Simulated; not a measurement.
## O_i (8-fold void) in MgO (Fm-3m), charge +1

Wanted: the geometry of O_i (8-fold void) at charge +1 in MgO (Fm-3m), and the states that it brings. We take a cell of 54 host atoms with 1 O put in.

Main program and level: unnamed code; plane-wave PAW DFT, r2SCAN; relaxation and single points of a defect supercell at fixed charge in a uniform background.

## 1. The structure

The cell holds 55 atoms: 27 Mg and 28 O. Cell: a = 8.925 Å, b = 8.925 Å, c = 8.925 Å, α = 60.0°, β = 60.0°, γ = 60.0°. It derives from MgO (space group Fm-3m). Nearest the centre at fractional (0.250, 0.250, 0.917): O55 at 0.00 Å, Mg25 at 1.82 Å, O2 at 1.82 Å, Mg19 at 1.82 Å, O24 at 1.82 Å, O12 at 1.82 Å, Mg7 at 1.82 Å, Mg29 at 1.82 Å. The cell carries charge +1.

Screening for the image-charge correction: ε∞ = 3.24, ε0 = 10.37, from a response run on this crystal (DFPT, PBEsol) at that run's own cell.

The cell's shortest repeat is 8.9 Å.

The run is spin-polarised, with the moment locked to 1 μB.

## 2. Relaxation, r2SCAN

Each atom starts 0.05 Å or so off its site in a random direction: a symmetric start keeps its symmetry, and would miss off-centre moves and Jahn–Teller distortions. Forces are taken at one point at (¼, ¼, ¼). The cell holds 1 electron fewer than the neutral one, with a uniform background that keeps it neutral on the whole. The electron count is odd, so at least one spin is unpaired; this run locks the moment at 1 μB.

Contents of qp1_M1.relax/input.yaml:

```yaml
crystal:
  lattice:
    - [0.0, 6.31124291, 6.31124291]
    - [6.31124291, 0.0, 6.31124291]
    - [6.31124291, 6.31124291, 0.0]
  atoms:
    - { symbol: Mg, position: [0.0, 0.0, 0.0] }
    - { symbol: O, position: [0.16666667, 0.16666667, 0.16666667] }
    - { symbol: Mg, position: [0.0, 0.0, 0.33333333] }
    - { symbol: O, position: [0.16666667, 0.16666667, 0.5] }
    - { symbol: Mg, position: [0.0, 0.0, 0.66666667] }
    - { symbol: O, position: [0.16666667, 0.16666667, 0.83333333] }
    - { symbol: Mg, position: [0.0, 0.33333333, 0.0] }
    - { symbol: O, position: [0.16666667, 0.5, 0.16666667] }
    - { symbol: Mg, position: [0.0, 0.33333333, 0.33333333] }
    - { symbol: O, position: [0.16666667, 0.5, 0.5] }
    - { symbol: Mg, position: [0.0, 0.33333333, 0.66666667] }
    - { symbol: O, position: [0.16666667, 0.5, 0.83333333] }
    - { symbol: Mg, position: [0.0, 0.66666667, 0.0] }
    - { symbol: O, position: [0.16666667, 0.83333333, 0.16666667] }
    - { symbol: Mg, position: [0.0, 0.66666667, 0.33333333] }
    - { symbol: O, position: [0.16666667, 0.83333333, 0.5] }
    - { symbol: Mg, position: [0.0, 0.66666667, 0.66666667] }
    - { symbol: O, position: [0.16666667, 0.83333333, 0.83333333] }
    - { symbol: Mg, position: [0.33333333, 0.0, 0.0] }
    - { symbol: O, position: [0.5, 0.16666667, 0.16666667] }
    - { symbol: Mg, position: [0.33333333, 0.0, 0.33333333] }
    - { symbol: O, position: [0.5, 0.16666667, 0.5] }
    - { symbol: Mg, position: [0.33333333, 0.0, 0.66666667] }
    - { symbol: O, position: [0.5, 0.16666667, 0.83333333] }
    - { symbol: Mg, position: [0.33333333, 0.33333333, 0.0] }
    - { symbol: O, position: [0.5, 0.5, 0.16666667] }
    - { symbol: Mg, position: [0.33333333, 0.33333333, 0.33333333] }
    - { symbol: O, position: [0.5, 0.5, 0.5] }
    - { symbol: Mg, position: [0.33333333, 0.33333333, 0.66666667] }
    - { symbol: O, position: [0.5, 0.5, 0.83333333] }
    - { symbol: Mg, position: [0.33333333, 0.66666667, 0.0] }
    - { symbol: O, position: [0.5, 0.83333333, 0.16666667] }
    - { symbol: Mg, position: [0.33333333, 0.66666667, 0.33333333] }
    - { symbol: O, position: [0.5, 0.83333333, 0.5] }
    - { symbol: Mg, position: [0.33333333, 0.66666667, 0.66666667] }
    - { symbol: O, position: [0.5, 0.83333333, 0.83333333] }
    - { symbol: Mg, position: [0.66666667, 0.0, 0.0] }
    - { symbol: O, position: [0.83333333, 0.16666667, 0.16666667] }
    - { symbol: Mg, position: [0.66666667, 0.0, 0.33333333] }
    - { symbol: O, position: [0.83333333, 0.16666667, 0.5] }
    - { symbol: Mg, position: [0.66666667, 0.0, 0.66666667] }
    - { symbol: O, position: [0.83333333, 0.16666667, 0.83333333] }
    - { symbol: Mg, position: [0.66666667, 0.33333333, 0.0] }
    - { symbol: O, position: [0.83333333, 0.5, 0.16666667] }
    - { symbol: Mg, position: [0.66666667, 0.33333333, 0.33333333] }
    - { symbol: O, position: [0.83333333, 0.5, 0.5] }
    - { symbol: Mg, position: [0.66666667, 0.33333333, 0.66666667] }
    - { symbol: O, position: [0.83333333, 0.5, 0.83333333] }
    - { symbol: Mg, position: [0.66666667, 0.66666667, 0.0] }
    - { symbol: O, position: [0.83333333, 0.83333333, 0.16666667] }
    - { symbol: Mg, position: [0.66666667, 0.66666667, 0.33333333] }
    - { symbol: O, position: [0.83333333, 0.83333333, 0.5] }
    - { symbol: Mg, position: [0.66666667, 0.66666667, 0.66666667] }
    - { symbol: O, position: [0.83333333, 0.83333333, 0.83333333] }
    - { symbol: O, position: [0.25, 0.25, 0.916667] }
  host:
    repeats: [3, 3, 3]
    atoms:
      - { symbol: Mg, position: [0.0, 0.0, 0.0] }
      - { symbol: O, position: [0.5, 0.5, 0.5] }
total_charge: 1
basis:
  ecutwfc: 500
  xc_grid: 2
hamiltonian:
  xc: r2scan
  pseudopotentials: { kind: paw, paw: { folder: soft_1 } }
kpoints:
  mp_grid: { grid: [1, 1, 1], shift: [0.25, 0.25, 0.25] }
magnetization:
  spin_polarized: true
  initial_magnetization: 1
  spin_locking: { lock_magnetization: hard }
scf:
  occupations: { method: fixed }
  max_iter: 80
output:
  forces: true
  charged_corrections:
    epsilon: 3.24
    static_epsilon: 10.37
    defect_position: [0.25, 0.25, 0.916667]
relax:
  f_tol: 0.02
  max_steps: 80
  random_displacement: { amplitude: 0.05, seed: 1723 }
checkpoint:
  write: "../qp1_M1.relax.run"
  compress: false
  write_wavefunctions: true
  write_every: 100000
```

On the command line:

```console
$ dft run input.yaml --threads 4 --pin off --max-ram 15073MiB --backend cpu --events-out ev --progress --plain --runs-dir out
```

Numbers of over 12 decimals in the logs are rounded to 6 here.

The log of the run:

```text
[... repeated set-up lines and file paths are left out, and long positions are rounded to six places ...]
Warning: This run holds its total moment fixed (magnetization.spin_locking.lock_magnetization: hard) and mixes its density by anderson or broyden (scf.mixing.algorithm, typed or taken by auto). [...]
Engine: dft, aarch64-unknown-linux-gnu
Pseudopotentials: kind: paw
Pseudopotential: Mg, paw, valence charge 10, recommended cutoff 500 eV (meta_gga), soft_1/Mg.paw
Pseudopotential: O, paw, valence charge 6, recommended cutoff 500 eV (meta_gga), soft_1/O.paw
Functional definition: r2SCAN
  parameter k0 = 0.174
  parameter k1 = 0.065
  parameter a1 = 4.9479
  exchange = r2scan_x(k0 = k0, k1 = k1, a1 = a1)
  correlation = r2scan_c
Crystal: 55 atoms, lattice volume = 502.776 Å³
Basis set: ecut = 500 eV, 12675 PW (Γ), exchange–correlation on 144×144×144 points (8 copies of the dense FFT grid, shifted against one another)
Bands: 274, of which v1, the nominal top of the filled ones, is band 219 counted from 1 (218 counted from 0)
Symmetry: 1 space group operations
k-points: 1
Non-local potential: Mg, projectors of the file, l = 0: 3, l = 1: 2, l = 2: 1
Non-local potential: O, projectors of the file, l = 0: 2, l = 1: 2, l = 2: 1
PAW form: soft (Blöchl's): semilocal exchange-correlation on the pseudo side does not see the compensation charge
PAW frozen core: Mg, regenerated for the run's functional (the file was generated under x = pbe(κ = 0.804, μ = 0.219515), c = pbe(β = 0.066725))
PAW frozen core: O, regenerated for the run's functional (the file was generated under x = pbe(κ = 0.804, μ = 0.219515), c = pbe(β = 0.066725))
PAW one-centre angular grid: Mg, 302 points (default); XC on 224 Gauss nodes
PAW one-centre angular grid: O, 302 points (default); XC on 160 Gauss nodes
Initial density: superposition of atomic densities (chi_scale 0.1, normalization cell, long waves kept (reshape's long-wave potential 0.31 eV rms))
Starting moments: Σ|m| = 1 μB on 55 of 55 sites
Initial wavefunctions: pseudopotential atomic-orbital guess
Functional: x = r2scan, c = r2scan; τ floored in thin density (d = 2e-4 eV/Å³)
SCF iter   1: F=—  HF=-68009.823229 eV  |F-HF|=—  |Δ(HF+E_count)|=         —  Δρ=5.06e-2 (↑4.40e-2 ↓5.06e-2)  dr2=3.08e1  dr2_τ=5.54e-1  dr2_m=5.22e-1  M=1.000 μB ∫|m|=1.069 μB  β_m=1.20  ethr=3.10e-3  ⟨swp⟩=4.0  Hψ=1568  notcnv=0  defer=106
preconditioner: auto → Resta (q_TF=auto, 2.665 Å⁻¹)  ε∞=3.1  [insulator: Δε(μ)=0.367 eV  Ē_g=17.066 eV  n_scr=168 (ndim 8)  ℏωp=24.6 eV  f_vac=0.000  ε∞_Penn≈3.1]
spin=Collinear: Resta preconditioning applied to the charge; magnetization (m = ρ↑ − ρ↓) channel mixes plain (no charge-response kernel on spin).
SCF iter   2: F=—  HF=-68013.231424 eV  |F-HF|=—  |Δ(HF+E_count)|=    3.41e0  Δρ=3.18e-2 (↑3.18e-2 ↓3.11e-2)  dr2=1.36e1  dr2_τ=1.05e-1  dr2_m=2.36e-2  M=1.000 μB ∫|m|=1.209 μB  β_m=1.20  ethr=3.10e-3  ⟨swp⟩=4.0  Hψ=1027  notcnv=0  defer=107  κ⁻¹=1.0e0(r=1)
SCF iter   3: F=—  HF=-68016.286875 eV  |F-HF|=—  |Δ(HF+E_count)|=    3.06e0  Δρ=2.21e-2 (↑2.21e-2 ↓2.04e-2)  dr2=5.92e0  dr2_τ=9.09e-2  dr2_m=2.42e-1  M=1.000 μB ∫|m|=1.998 μB  β_m=1.20  ethr=3.10e-3  ⟨swp⟩=3.0  Hψ=983  notcnv=0  defer=107  κ⁻¹=1.2e-1(r=2)
SCF iter   4: F=—  HF=-68016.654355 eV  |F-HF|=—  |Δ(HF+E_count)|=   3.67e-1  Δρ=1.21e-2 (↑1.21e-2 ↓1.21e-2)  dr2=1.88e0  dr2_τ=3.49e-2  dr2_m=4.69e-2  M=1.000 μB ∫|m|=2.032 μB  β_m=1.20  ethr=1.36e-3  ⟨swp⟩=2.0  Hψ=809  notcnv=0  defer=107  κ⁻¹=4.9e-2(r=3)
SCF iter   5: F=—  HF=-68017.728323 eV  |F-HF|=—  |Δ(HF+E_count)|=    1.07e0  Δρ=6.14e-3 (↑5.64e-3 ↓6.14e-3)  dr2=2.95e-1  dr2_τ=7.33e-3  dr2_m=3.21e-2  M=1.000 μB ∫|m|=2.305 μB  β_m=1.20  ethr=4.30e-4  ⟨swp⟩=3.5  Hψ=822  notcnv=0  defer=107  κ⁻¹=1.4e-2(r=4)
SCF iter   6: F=—  HF=-68018.020948 eV  |F-HF|=—  |Δ(HF+E_count)|=   2.93e-1  Δρ=3.38e-3 (↑3.38e-3 ↓3.33e-3)  dr2=1.14e-1  dr2_τ=2.47e-3  dr2_m=3.83e-3  M=1.000 μB ∫|m|=2.265 μB  β_m=1.20  ethr=6.74e-5  ⟨swp⟩=3.0  Hψ=812  notcnv=0  defer=107  κ⁻¹=3.6e-3(r=5)
SCF iter   7: F=—  HF=-68018.108964 eV  |F-HF|=—  |Δ(HF+E_count)|=   8.80e-2  Δρ=1.51e-3 (↑1.34e-3 ↓1.51e-3)  dr2=1.85e-2  dr2_τ=3.82e-4  dr2_m=2.40e-3  M=1.000 μB ∫|m|=2.247 μB  β_m=1.20  ethr=2.61e-5  ⟨swp⟩=3.0  Hψ=676  notcnv=0  defer=107  κ⁻¹=4.8e-4(r=6)
SCF iter   8: F=—  HF=-68018.121809 eV  |F-HF|=—  |Δ(HF+E_count)|=   1.28e-2  Δρ=8.10e-4 (↑7.22e-4 ↓8.10e-4)  dr2=5.25e-3  dr2_τ=9.72e-5  dr2_m=2.79e-4  M=1.000 μB ∫|m|=2.271 μB  β_m=1.20  ethr=4.23e-6  ⟨swp⟩=3.0  Hψ=675  notcnv=0  defer=107  κ⁻¹=1.4e-4(r=7)
SCF iter   9: F=—  HF=-68018.131160 eV  |F-HF|=—  |Δ(HF+E_count)|=   9.35e-3  Δρ=4.75e-4 (↑4.14e-4 ↓4.75e-4)  dr2=1.05e-3  dr2_τ=3.78e-5  dr2_m=3.30e-4  M=1.000 μB ∫|m|=2.282 μB  β_m=1.20  ethr=1.20e-6  ⟨swp⟩=3.0  Hψ=723  notcnv=0  defer=107  κ⁻¹=3.6e-5(r=8)
SCF iter  10: F=—  HF=-68018.134919 eV  |F-HF|=—  |Δ(HF+E_count)|=   3.76e-3  Δρ=3.85e-4 (↑3.85e-4 ↓3.75e-4)  dr2=5.51e-4  dr2_τ=2.41e-5  dr2_m=3.15e-4  M=1.000 μB ∫|m|=2.289 μB  β_m=1.20  ethr=2.41e-7  ⟨swp⟩=2.5  Hψ=725  notcnv=0  defer=107  κ⁻¹=5.3e-6(r=8)
SCF iter  11: F=—  HF=-68018.138069 eV  |F-HF|=—  |Δ(HF+E_count)|=   3.15e-3  Δρ=3.44e-4 (↑3.22e-4 ↓3.44e-4)  dr2=3.53e-4  dr2_τ=1.65e-5  dr2_m=2.57e-4  M=1.000 μB ∫|m|=2.298 μB  β_m=1.20  ethr=1.26e-7  ⟨swp⟩=3.0  Hψ=908  notcnv=0  defer=107  κ⁻¹=6.5e-6(r=8)
SCF iter  12: F=—  HF=-68018.141685 eV  |F-HF|=—  |Δ(HF+E_count)|=   3.62e-3  Δρ=3.47e-4 (↑2.20e-4 ↓3.47e-4)  dr2=3.02e-4  dr2_τ=1.21e-5  dr2_m=1.74e-4  M=1.000 μB ∫|m|=2.313 μB  β_m=1.20  ethr=8.09e-8  ⟨swp⟩=3.0  Hψ=1079  notcnv=0  defer=107  κ⁻¹=1.4e-5(r=8)
SCF iter  13: F=—  HF=-68018.143260 eV  |F-HF|=—  |Δ(HF+E_count)|=   1.58e-3  Δρ=3.23e-4 (↑1.99e-4 ↓3.23e-4)  dr2=2.83e-4  dr2_τ=9.46e-6  dr2_m=1.36e-4  M=1.000 μB ∫|m|=2.322 μB  β_m=1.20  ethr=6.92e-8  ⟨swp⟩=3.0  Hψ=824  notcnv=0  defer=107  κ⁻¹=3.2e-5(r=8)
SCF iter  14: F=—  HF=-68018.147103 eV  |F-HF|=—  |Δ(HF+E_count)|=   3.84e-3  Δρ=2.05e-4 (↑1.35e-4 ↓2.05e-4)  dr2=1.61e-4  dr2_τ=3.63e-6  dr2_m=4.31e-5  M=1.000 μB ∫|m|=2.350 μB  β_m=1.20  ethr=6.47e-8  ⟨swp⟩=4.0  Hψ=1112  notcnv=0  defer=107  κ⁻¹=2.4e-5(r=8)
SCF iter  15: F=—  HF=-68018.149235 eV  |F-HF|=—  |Δ(HF+E_count)|=   2.13e-3  Δρ=1.07e-4 (↑6.92e-5 ↓1.07e-4)  dr2=9.01e-5  dr2_τ=1.25e-6  dr2_m=8.98e-6  M=1.000 μB ∫|m|=2.375 μB  β_m=1.20  ethr=3.68e-8  ⟨swp⟩=3.5  Hψ=1176  notcnv=0  defer=107  κ⁻¹=2.0e-4(r=8)
SCF iter  16: F=—  HF=-68018.149434 eV  |F-HF|=—  |Δ(HF+E_count)|=   2.00e-4  Δρ=6.42e-5 (↑6.42e-5 ↓6.40e-5)  dr2=2.14e-5  dr2_τ=8.88e-7  dr2_m=8.27e-6  M=1.000 μB ∫|m|=2.377 μB  β_m=1.20  ethr=2.06e-8  ⟨swp⟩=3.0  Hψ=673  notcnv=0  defer=107  κ⁻¹=1.1e-3(r=8)
[...]
SCF iter   1: F=—  HF=-68025.154736 eV  |F-HF|=—  |Δ(HF+E_count)|=         —  Δρ=1.46e-4 (↑1.06e-4 ↓1.46e-4)  dr2=1.84e-4  dr2_τ=3.28e-4  dr2_m=1.50e-5  M=1.000 μB ∫|m|=1.124 μB  β_m=1.20  ethr=6.83e-7  ⟨swp⟩=4.0  Hψ=969  notcnv=0  defer=107
SCF iter   2: F=—  HF=-68025.154739 eV  |F-HF|=—  |Δ(HF+E_count)|=   2.68e-6  Δρ=8.02e-5 (↑8.02e-5 ↓7.47e-5)  dr2=7.07e-5  dr2_τ=1.34e-6  dr2_m=6.83e-7  M=1.000 μB ∫|m|=1.124 μB  β_m=1.20  ethr=4.21e-8  ⟨swp⟩=2.0  Hψ=805  notcnv=0  defer=103  κ⁻¹=1.0e0(r=1)
SCF iter   3: F=—  HF=-68025.155324 eV  |F-HF|=—  |Δ(HF+E_count)|=   5.85e-4  Δρ=5.64e-5 (↑4.91e-5 ↓5.64e-5)  dr2=2.60e-5  dr2_τ=6.76e-7  dr2_m=9.86e-7  M=1.000 μB ∫|m|=1.124 μB  β_m=1.20  ethr=1.62e-8  ⟨swp⟩=2.0  Hψ=523  notcnv=0  defer=98  κ⁻¹=7.4e-2(r=2)
SCF iter   4: F=—  HF=-68025.155329 eV  |F-HF|=—  |Δ(HF+E_count)|=   4.73e-6  Δρ=3.32e-5 (↑3.32e-5 ↓3.25e-5)  dr2=1.09e-5  dr2_τ=2.26e-7  dr2_m=2.35e-8  M=1.000 μB ∫|m|=1.124 μB  β_m=1.20  ethr=5.95e-9  ⟨swp⟩=2.0  Hψ=574  notcnv=0  defer=98  κ⁻¹=1.2e-2(r=3)
SCF iter   5: F=—  HF=-68025.155333 eV  |F-HF|=—  |Δ(HF+E_count)|=   4.27e-6  Δρ=2.25e-5 (↑1.08e-5 ↓2.25e-5)  dr2=3.52e-6  dr2_τ=1.03e-7  dr2_m=4.48e-7  M=1.000 μB ∫|m|=1.124 μB  β_m=1.20  ethr=2.50e-9  ⟨swp⟩=2.0  Hψ=873  notcnv=0  defer=98  κ⁻¹=2.1e-3(r=4)
SCF iter   6: F=—  HF=-68025.155333 eV  |F-HF|=—  |Δ(HF+E_count)|=   3.67e-7  Δρ=5.37e-6 (↑5.37e-6 ↓5.14e-6)  dr2=2.82e-7  dr2_τ=6.45e-9  dr2_m=5.41e-9  M=1.000 μB ∫|m|=1.124 μB  β_m=1.20  ethr=8.06e-10  ⟨swp⟩=2.0  Hψ=666  notcnv=0  defer=98  κ⁻¹=8.2e-4(r=5)
SCF iter   7: F=—  HF=-68025.155334 eV  |F-HF|=—  |Δ(HF+E_count)|=   1.89e-7  Δρ=3.41e-6 (↑2.97e-6 ↓3.41e-6)  dr2=1.10e-7  dr2_τ=2.11e-9  dr2_m=4.53e-9  M=1.000 μB ∫|m|=1.124 μB  β_m=1.20  ethr=2.29e-11  ⟨swp⟩=3.0  Hψ=1430  notcnv=0  κ⁻¹=1.1e-4(r=6)
SCF iter   8: F=-68025.155334 eV  HF=-68025.155334 eV  |F-HF|=1.07e-8  |Δ(HF+E_count)|=   2.96e-8  Δρ=2.01e-6 (↑1.72e-6 ↓2.01e-6)  dr2=3.69e-8  dr2_τ=7.37e-10  dr2_m=1.10e-9  M=1.000 μB ∫|m|=1.124 μB  ethr=2.29e-11  ⟨swp⟩=3.0  Hψ=1201  notcnv=0
SCF 14 converged in 8 iterations: F = -68025.155334 eV  dr2 = 3.69e-8
relax step  14: F+E_penalty+E_count = -68025.15533354 eV  Δ(F+E_penalty+E_count) = -2.469e-4 eV  max|allowed force component| = 6.664e-3 eV/Å  Δτ_max = 0.0023 Å  (8 SCF iters, accepted)
NSCF: frozen V_eff on 1 k-points
the band table was solved once a step of the walk had ended and its energy, with any forces and stress, was formed, with the checks that follow a solve (2249 applications of the Hamiltonian). They found nothing against the state; [...]
iter 1 solved again at ethr=8.43e-12 eV; its pass at ethr=3.10e-3 eV (dr2=3.68e-8 eV) is discarded
SCF iter   1: F=—  HF=-68025.155334 eV  |F-HF|=—  |Δ(HF+E_count)|=         —  Δρ=2.01e-6 (↑1.72e-6 ↓2.01e-6)  dr2=3.69e-8  dr2_τ=7.37e-10  dr2_m=1.10e-9  M=1.000 μB ∫|m|=1.124 μB  β_m=1.20  ethr=8.43e-12  ⟨swp⟩=1.0  Hψ=1528  notcnv=0
SCF iter   2: F=-68025.155334 eV  HF=-68025.155334 eV  |F-HF|=7.89e-9  |Δ(HF+E_count)|=   7.38e-9  Δρ=1.37e-6 (↑1.37e-6 ↓1.34e-6)  dr2=2.02e-8  dr2_τ=3.40e-10  dr2_m=7.57e-11  M=1.000 μB ∫|m|=1.124 μB  ethr=8.43e-12  ⟨swp⟩=2.0  Hψ=993  notcnv=0
SCF 15 converged in 2 iterations: F = -68025.155334 eV  dr2 = 2.02e-8
NSCF: frozen V_eff on 1 k-points
the band table was solved once a step of the walk had ended and its energy, with any forces and stress, was formed, with the checks that follow a solve (1595 applications of the Hamiltonian). They found nothing against the state; [...]
SCF converged after 2 iterations
Stability not checked: this state was not tested for a lower state beside it, because the mixer in use, unlike msr1, does not test its closes by its own steps (another_mixer; see scf.mixing.algorithm and scf.lower_state_search)
Magnetization: 1.0000 μB (219.0000 up, 218.0000 down)
Absolute magnetization: 1.1216 μB (∫|ρ↑−ρ↓|, with the PAW one-centre terms)
Spin contamination: 0.0032 ħ² per cell (⟨S²⟩ above its minimum at these occupations)
Per-site moments (μB) at R_I (Å): [(0.000441124, 0.859038), (0.00186351, 0.849169), (-2.6570212049166527e-5, 0.849169), [... 52 left out ...]
Free energy (F): -68025.155334 eV
Harris-Foulkes:  -68025.155334 eV  (|F-HF|=7.89e-9)
Internal energy: -68025.155334 eV  (E = F + TS)
E sigma→0 (E₀):  -68025.155334 eV
Fermi energy:    7.822441 (↑ 7.798423, ↓ 7.822441) eV
--- Per-component energies (eV) ---
  E_band       = -8389.184680
  E_kinetic    = 6772.394595
  E_local      = -45886.069741  (includes V_loc(G=0)·N_el)
  E_nonlocal   = 6712.866810
  E_hartree    = 15258.135524
  E_xc         = -2729.019292
  E_vxc        = -3931.250621  (∫ρ·V_xc dr)
  E_paw        = -12831.150621  (= ΣΔE_a)
  E_vpaw       = -2824.401829  (= ΣTr[D̂ρ^β])
  E_aug_tail   = 0.007585  (compensation charges beyond the density's cutoff)
  E_vtau       = 250.997662  (kinetic-family band-sum trace: ∫τ·v_τ [+ j·A + Jᵃ·Aᵃ] dr)
  E_ewald      = -35320.718224
  E_core_change = -1.601969  (= ΣΔE_core)
  E_smearing   = -0.000000  (= −TS)
  E_closure    = -0.000000  (closes the sum)
  E_deformation_potential = 18.534421  (in the stress; not in F)
  Σ components = -68025.155334   (vs F -68025.155334, Δ=0.00e0)
--- Forces (eV/Å), atoms counted from 1 ---
  atom   1  Mg     0.00136800     0.00245824    -0.00316561
  atom   2  O      0.00182803    -0.00027116    -0.00339578
  [... 3 atoms left out ...]
  atom   6  O      0.00062450    -0.00061024    -0.00341278
  atom   7  Mg    -0.00098368    -0.00058081    -0.00066898
  atom   8  O      0.00063226    -0.00137953    -0.00055169
  [... 3 atoms left out ...]
  atom  12  O      0.00070677     0.00132467     0.00091941
  [... 6 atoms left out ...]
  atom  19  Mg    -0.00163307     0.00178532     0.00347840
  [... 4 atoms left out ...]
  atom  24  O      0.00114519    -0.00055935     0.00714250
  atom  25  Mg    -0.00041922     0.00043197     0.00160118
  [... 3 atoms left out ...]
  atom  29  Mg    -0.00312907     0.00332920     0.00332656
  [... 25 atoms left out ...]
  atom  55  O     -0.00180099    -0.00360802    -0.00470830
  max |Σ_I F_I| component: 2.54e-2 eV/Å
--- Charged-cell corrections in eV (Makov–Payne, q = +1.000 e, ε = 10.370) ---
  F (periodic)     = -68025.155334  (uncorrected; the corrections below are reported, never added to it)
  E_corr1          = +0.252188  (monopole, q²α_M/2εL)
  F Makov-Payne    = -68024.903146  (F + E_corr1; no measured alignment; for a localised charge, not one spread in a band: unchecked)
  no potential alignment in this run, which stands beside a crystal: run the host's input off dft write-host-input, and read the two finished runs by dft place-levels (neither reads a slab, a wire or a sheet, whose cell leaves a vacuum)
--- Band table (eV) ---
  k-point 0 ↑: bands = ["-67.2023", "-67.2018", "-67.0312", "-67.0298", [... 266 left out ...] "21.5268", "21.5629", "21.6640", "21.6858"]
  k-point 0 ↓: bands = ["-67.2022", "-67.2016", "-67.0312", "-67.0298", [... 266 left out ...] "21.5495", "21.6038", "21.6842", "21.6952"]
--- Relaxed structure (14 steps of the walk, 13 accepted, 0 SCFs on fresh bases) ---
  F+E_penalty+E_count = -68025.15533354 eV   max|allowed force component| = 6.664e-3 eV/Å
  atoms:
    - { symbol: Mg, position: [-0.004888, -0.001479, 0.005736] }
    - { symbol: O, position: [0.155145, 0.167959, 0.175453] }
    [... 3 atoms left out ...]
    - { symbol: O, position: [0.155736, 0.168832, 0.836493] }
    - { symbol: Mg, position: [-0.008562, 0.336440, 0.004259] }
    - { symbol: O, position: [0.158672, 0.503636, 0.172153] }
    [... 3 atoms left out ...]
    - { symbol: O, position: [0.155159, 0.505767, 0.836537] }
    [... 6 atoms left out ...]
    - { symbol: Mg, position: [0.315788, -0.008745, 0.017102] }
    [... 4 atoms left out ...]
    - { symbol: O, position: [0.586250, 0.125277, 0.816874] }
    - { symbol: Mg, position: [0.312912, 0.346235, 0.018357] }
    [... 3 atoms left out ...]
    - { symbol: Mg, position: [0.314881, 0.351766, 0.650426] }
    [... 25 atoms left out ...]
    - { symbol: O, position: [0.402390, 0.210411, 0.855663] }
```

Wall time 7.6 min (4 threads of Arm Neoverse V1, shared host); peak memory 2.4 GiB; 30 min of CPU time.

(Part 1 of 2 ends here.)

[Logs are printed without paths, hosts, clocks, repeated set-up lines and the standing remarks that a program may print on its own settings, such as how far it seeks lower states.]

[Hosts, paths, dates, database ids (printed as entryN), source tags and the programs' standing remarks are cut or masked in the printed files.]

[A defect's name tells the site on which it was built; relaxed atoms can leave that site.]

[For some hosts the program warned that the k-mesh of the response run may be too coarse for force constants and the static dielectric constant; such warnings are not shown here.]
